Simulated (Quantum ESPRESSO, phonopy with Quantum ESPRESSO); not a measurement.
# CaO (Lime): two roads to the force constants

Do displaced supercells give the phonons of CaO (Lime) that linear response gives?

Main program and level: Quantum ESPRESSO 7.5; DFT LDA, scalar-relativistic, plane waves, PseudoDojo norm-conserving pseudopotentials.

### 1. The structure

The structure is cubic, space group Fm-3m (No. 225). The conventional cell has a = 4.813 Å, b = 4.813 Å, c = 4.813 Å, α = 90.00°, β = 90.00°, γ = 90.00°. Ca has 6 O at 2.41 Å nearest. O has 6 Ca at 2.41 Å nearest. Farther neighbours and most contacts between anions are not listed.

### 2. A probe with smearing

Before anything dear is run, a loose run with smearing shows whether this is a metal and how far the cell is from rest.

Input file probe.in:

```
 &control
    calculation='scf',
    prefix='x',
    outdir='./tmp',
    pseudo_dir='./pseudo',
    tprnfor=.true.,
    tstress=.true.,
    verbosity='high',
 /
 &system
    ibrav=0,
    nat=2,
    ntyp=2,
    ecutwfc=84.0,
    occupations='smearing',
    smearing='gaussian',
    degauss=0.01,
 /
 &electrons
    conv_thr=1.0d-07,
    mixing_beta=0.7,
    electron_maxstep=100,
 /
ATOMIC_SPECIES
 Ca     40.0780  Ca.upf
 O      15.9990  O.upf
CELL_PARAMETERS angstrom
    -2.406500000    0.000000000    2.406500000
     0.000000000    2.406500000    2.406500000
    -2.406500000    2.406500000    0.000000000
ATOMIC_POSITIONS crystal
 Ca     0.000000000   0.000000000   0.000000000
 O      0.500000000   0.500000000   0.500000000
K_POINTS automatic
 6 6 6 0 0 0
```

Started as:

```sh
$ OMP_NUM_THREADS=1 mpirun -n 4 pw.x -nk 4 -in probe.in > probe.out
```

The program printed:

```text
[banners, grids, parts of the stress and lines that vanish by symmetry left out]
Program PWSCF v.7.5
     Message from routine setup:
     using ibrav=0 with symmetry is DISCOURAGED, use correct ibrav instead
[...]
kinetic-energy cutoff     =      84.0000  Ry
     charge density cutoff     =     336.0000  Ry
     scf convergence threshold =      1.0E-07
[...]
Exchange-correlation= SLA  PW   NOGX NOGC
                           (   1   4   0   0   0   0   0)
[...]
48 Sym. Ops., with inversion, found
[...]
(     0          1          0      )
                  (     0          0          1      )
[...]
(  0.0000000  1.0000000  0.0000000 )
                  ( -0.0000000 -0.0000000  1.0000000 )
[...]
(     1          0         -1      )
                  (     0          0         -1      )
[...]
( -0.0000000 -1.0000000 -0.0000000 )
[...]
(     0          1         -1      )
                  (     0          1          0      )
[...]
( -1.0000000  0.0000000  0.0000000 )
                  (  0.0000000  1.0000000 -0.0000000 )
[...]
number of k points=    16  Gaussian smearing, width (Ry)=  0.0100
[...]
End of self-consistent calculation
[...]
the Fermi energy is     9.0721 ev
!    total energy              =    -110.66383837 Ry
[...]
convergence has been achieved in   8 iterations
[...]
atom    1 type  1   force =    -0.00000000   -0.00000000    0.00000000
     atom    2 type  2   force =     0.00000000   -0.00000000   -0.00000000
[...]
Total force =     0.000000     Total SCF correction =     0.000000
[...]
total   stress  (Ry/bohr**3)                   (kbar)     P=      -76.24
[...]
XML data file, charge density, pseudopotentials, collected wavefunctions

   JOB DONE.
```

Elapsed: 2.9 s, on 4 MPI ranks of Arm Neoverse V1, shared host; 11 s of CPU time.

Numbers from this step:

- volume per atom: 13.94 Å³
- pressure: -7.624 GPa
- gap on the k-mesh: 3.494 eV

A gap of 3.5 eV opens on this mesh, so the crystal is taken as an insulator; the start stands at -7.6 GPa.

### 3. Relaxing the cell and atoms

The relaxation runs at a cutoff a fifth above that of the response, since stress converges more slowly with the basis than frequencies do. Forces and stress are brought to rest with tight thresholds.

Input file relax.in:

```
 &control
    calculation='vc-relax',
    prefix='x',
    outdir='./tmp',
    pseudo_dir='./pseudo',
    tprnfor=.true.,
    tstress=.true.,
    forc_conv_thr=2.0d-05,
    etot_conv_thr=1.0d-07,
    nstep=40,
 /
 &system
    ibrav=0,
    nat=2,
    ntyp=2,
    ecutwfc=101,
    occupations='fixed',
    nbnd=10,
 /
 &electrons
    conv_thr=1.0d-11,
    mixing_beta=0.7,
    electron_maxstep=100,
 /
 &ions
 /
 &cell
    press_conv_thr=0.2,
 /
ATOMIC_SPECIES
 Ca     40.0780  Ca.upf
 O      15.9990  O.upf
CELL_PARAMETERS angstrom
    -2.406500000    0.000000000    2.406500000
     0.000000000    2.406500000    2.406500000
    -2.406500000    2.406500000    0.000000000
ATOMIC_POSITIONS crystal
 Ca     0.000000000   0.000000000   0.000000000
 O      0.500000000   0.500000000   0.500000000
K_POINTS automatic
 8 8 8 0 0 0
```

Started as:

```sh
$ OMP_NUM_THREADS=1 mpirun -n 4 pw.x -nk 4 -in relax.in > relax.out
```

The program printed:

```text
[banners, grids, parts of the stress and lines that vanish by symmetry left out]
[banner, memory and clock lines left out]
Program PWSCF v.7.5

[...]
kinetic-energy cutoff     =     101.0000  Ry
     charge density cutoff     =     404.0000  Ry
     scf convergence threshold =      1.0E-11
[...]
energy convergence thresh.=      1.0E-07
     force convergence thresh. =      2.0E-05
     press convergence thresh. =      2.0E-01
     Exchange-correlation= SLA  PW   NOGX NOGC
                           (   1   4   0   0   0   0   0)
[...]
48 Sym. Ops., with inversion, found
[...]
number of k points=    29
[...]
End of self-consistent calculation
[...]
highest occupied, lowest unoccupied level (ev):     7.3371   10.8305
!    total energy              =    -110.66387065 Ry
[...]
convergence has been achieved in  14 iterations
[...]
atom    1 type  1   force =     0.00000000   -0.00000000   -0.00000000
     atom    2 type  2   force =     0.00000000    0.00000000    0.00000000
     Total force =     0.000000     Total SCF correction =     0.000000
[...]
total   stress  (Ry/bohr**3)                   (kbar)     P=      -76.22
[...]
number of bfgs steps    =   0
[...]
CELL_PARAMETERS (angstrom)
[...]
ATOMIC_POSITIONS (crystal)
Ca              -0.0000000000       -0.0000000000       -0.0000000000
O                0.5000000000        0.5000000000        0.5000000000
[...]
New effective cutoffs (rho, wfc):  413.42  103.66
[...]
End of self-consistent calculation
[...]
highest occupied, lowest unoccupied level (ev):     7.7795   11.2536
!    total energy              =    -110.66665254 Ry
[...]
convergence has been achieved in   8 iterations
[...]
atom    1 type  1   force =    -0.00000000   -0.00000000    0.00000000
     atom    2 type  2   force =     0.00000000    0.00000000   -0.00000000
     Total force =     0.000000     Total SCF correction =     0.000000
[...]
total   stress  (Ry/bohr**3)                   (kbar)     P=      -35.73
[...]
number of bfgs steps    =   1
[...]
CELL_PARAMETERS (angstrom)
[...]
ATOMIC_POSITIONS (crystal)
Ca               0.0000000000       -0.0000000000        0.0000000000
O                0.5000000000        0.5000000000        0.5000000000
[...]
New effective cutoffs (rho, wfc):  422.70  105.99
[...]
End of self-consistent calculation
[...]
highest occupied, lowest unoccupied level (ev):     8.1711   11.6227
!    total energy              =    -110.66729816 Ry
[...]
convergence has been achieved in  12 iterations
[...]
atom    1 type  1   force =     0.00000000    0.00000000    0.00000000
     atom    2 type  2   force =     0.00000000    0.00000000    0.00000000
     Total force =     0.000000     Total SCF correction =     0.000000
[...]
total   stress  (Ry/bohr**3)                   (kbar)     P=        4.89
[...]
number of bfgs steps    =   2
[...]
CELL_PARAMETERS (angstrom)
[...]
ATOMIC_POSITIONS (crystal)
[...]
New effective cutoffs (rho, wfc):  421.59  105.71
[...]
End of self-consistent calculation
[...]
highest occupied, lowest unoccupied level (ev):     8.1239   11.5785
!    total energy              =    -110.66730903 Ry
[...]
convergence has been achieved in  10 iterations
[...]
atom    1 type  1   force =    -0.00000000   -0.00000000    0.00000000
     atom    2 type  2   force =     0.00000000    0.00000000    0.00000000
     Total force =     0.000000     Total SCF correction =     0.000000
[...]
total   stress  (Ry/bohr**3)                   (kbar)     P=       -0.25
[...]
number of bfgs steps    =   3
[...]
CELL_PARAMETERS (angstrom)
[...]
ATOMIC_POSITIONS (crystal)
[...]
New effective cutoffs (rho, wfc):  421.64  105.72
[...]
End of self-consistent calculation
[...]
highest occupied, lowest unoccupied level (ev):     8.1262   11.5807
!    total energy              =    -110.66730906 Ry
[...]
convergence has been achieved in   5 iterations
[...]
atom    1 type  1   force =    -0.00000000   -0.00000000   -0.00000000
     atom    2 type  2   force =    -0.00000000   -0.00000000    0.00000000
     Total force =     0.000000     Total SCF correction =     0.000000
[...]
total   stress  (Ry/bohr**3)                   (kbar)     P=       -0.00
[...]
bfgs converged in   5 scf cycles and   4 bfgs steps
[...]
End of BFGS Geometry Optimization
     Final enthalpy           =    -110.6673090560 Ry
     File ./tmp/x.bfgs deleted, as requested
[...]
CELL_PARAMETERS (angstrom)
[...]
ATOMIC_POSITIONS (crystal)
Ca               0.0000000000       -0.0000000000       -0.0000000000
O                0.5000000000        0.5000000000        0.5000000000
[...]
Final scf calculation at the relaxed structure.
[...]
kinetic-energy cutoff     =     101.0000  Ry
     charge density cutoff     =     404.0000  Ry
     scf convergence threshold =      1.0E-13
[...]
press convergence thresh. =      2.0E-01
     Exchange-correlation= SLA  PW   NOGX NOGC
                           (   1   4   0   0   0   0   0)
[...]
48 Sym. Ops., with inversion, found
[...]
number of k points=    29
[...]
c_bands:  1 eigenvalues not converged
     c_bands:  1 eigenvalues not converged
     c_bands:  1 eigenvalues not converged
[...]
End of self-consistent calculation
[...]
highest occupied, lowest unoccupied level (ev):     8.1262   11.5807
!    total energy              =    -110.66730707 Ry
[...]
convergence has been achieved in  14 iterations
[...]
atom    1 type  1   force =     0.00000000    0.00000000   -0.00000000
     atom    2 type  2   force =     0.00000000    0.00000000    0.00000000
     Total force =     0.000000     Total SCF correction =     0.000000
[...]
total   stress  (Ry/bohr**3)                   (kbar)     P=       -0.01
[...]
XML data file, charge density, pseudopotentials, collected wavefunctions
```

Elapsed: 42 s, on 4 MPI ranks; 2.8 min of CPU time.

The steps of the relaxation:

```tsv
step	energy less that of the first step (eV)	largest force (eV/Å)	pressure (GPa)	volume (Å³)
1	0.0000	0.0000	-7.62	27.87
2	-0.0378	0.0000	-3.57	26.80
3	-0.0466	0.0000	0.49	25.93
4	-0.0468	0.0000	-0.03	26.03
5	-0.0468	0.0000	0.00	26.02
6	-0.0468	0.0000	0.00	26.02
```

```tsv
conventional cell, symmetrised	before	after	change
a (Å)	4.813	4.704	-2.3 %
b (Å)	4.813	4.704	-2.3 %
c (Å)	4.813	4.704	-2.3 %
volume (Å³/atom)	13.94	13.01	-6.6 %
```

Final coordinates:

```cif
data_structure
_symmetry_space_group_name_H-M 'P 1'
_symmetry_Int_Tables_number 1
_cell_length_a 3.3263
_cell_length_b 3.3263
_cell_length_c 3.3263
_cell_angle_alpha 60.000
_cell_angle_beta 60.000
_cell_angle_gamma 60.000
_cell_volume 26.02
loop_
_atom_site_label
_atom_site_type_symbol
_atom_site_fract_x
_atom_site_fract_y
_atom_site_fract_z
_atom_site_occupancy
Ca1 Ca 0.00000 0.00000 0.00000 1
O2 O 0.50000 0.50000 0.50000 1
```

The last row of the table of steps is pw.x's closing run on a basis chosen anew for the final cell, so its energy can jump.

Read from the output:

* volume per atom: 13.01 Å³
* pressure: -0.001 GPa
* gap on the k-mesh: 3.454 eV

The volume changes by -6.6 % from the cell with which this run began.

### 4. Self-consistent run for the response

The response is built on this ground state, so it is converged far tighter than an energy would need. With a gap, occupations are fixed, which also allows the response to an electric field.

Input file scf.in:

```
 &control
    calculation='scf',
    prefix='x',
    outdir='./tmp',
    pseudo_dir='./pseudo',
    tprnfor=.true.,
    tstress=.true.,
 /
 &system
    ibrav=0,
    nat=2,
    ntyp=2,
    ecutwfc=84.0,
    occupations='fixed',
    nbnd=10,
 /
 &electrons
    conv_thr=1.0d-12,
    mixing_beta=0.7,
    electron_maxstep=100,
 /
ATOMIC_SPECIES
 Ca     40.0780  Ca.upf
 O      15.9990  O.upf
CELL_PARAMETERS angstrom
    -2.352061945    0.000000000    2.352061945
     0.000000000    2.352061945    2.352061945
    -2.352061945    2.352061945    0.000000000
ATOMIC_POSITIONS crystal
 Ca     0.000000000   0.000000000   0.000000000
 O      0.500000000   0.500000000   0.500000000
K_POINTS automatic
 8 8 8 0 0 0
```

Started as:

```sh
$ OMP_NUM_THREADS=1 mpirun -n 4 pw.x -nk 4 -in scf.in > scf.out
```

The program printed:

```text
[banners, grids, parts of the stress and lines that vanish by symmetry left out]
[banner, memory and clock lines left out]
Program PWSCF v.7.5

[...]
kinetic-energy cutoff     =      84.0000  Ry
     charge density cutoff     =     336.0000  Ry
     scf convergence threshold =      1.0E-12
[...]
Exchange-correlation= SLA  PW   NOGX NOGC
                           (   1   4   0   0   0   0   0)
[...]
48 Sym. Ops., with inversion, found
[...]
number of k points=    29
[...]
End of self-consistent calculation
[...]
highest occupied, lowest unoccupied level (ev):     8.1262   11.5807
!    total energy              =    -110.66728575 Ry
[...]
convergence has been achieved in  27 iterations
[...]
atom    1 type  1   force =    -0.00000000   -0.00000000    0.00000000
     atom    2 type  2   force =     0.00000000    0.00000000   -0.00000000
     Total force =     0.000000     Total SCF correction =     0.000000
[...]
total   stress  (Ry/bohr**3)                   (kbar)     P=       -0.29
[...]
XML data file, charge density, pseudopotentials, collected wavefunctions
```

Wall time 9.9 s (4 MPI ranks).

Numbers from this step:

* pressure: -0.02900 GPa

The cell stands at -0.029 GPa, close enough for phonons.

(Part 1 of 4 ends here.)

[Host names and launcher messages were left out of these logs when they were recorded.]

[Logs are printed without paths, hosts, clocks, repeated set-up lines and the standing remarks that a program may print on its own settings, such as how far it seeks lower states.]

[Hosts, paths, dates, database ids (printed as entryN), source tags and the programs' standing remarks are cut or masked in the printed files.]
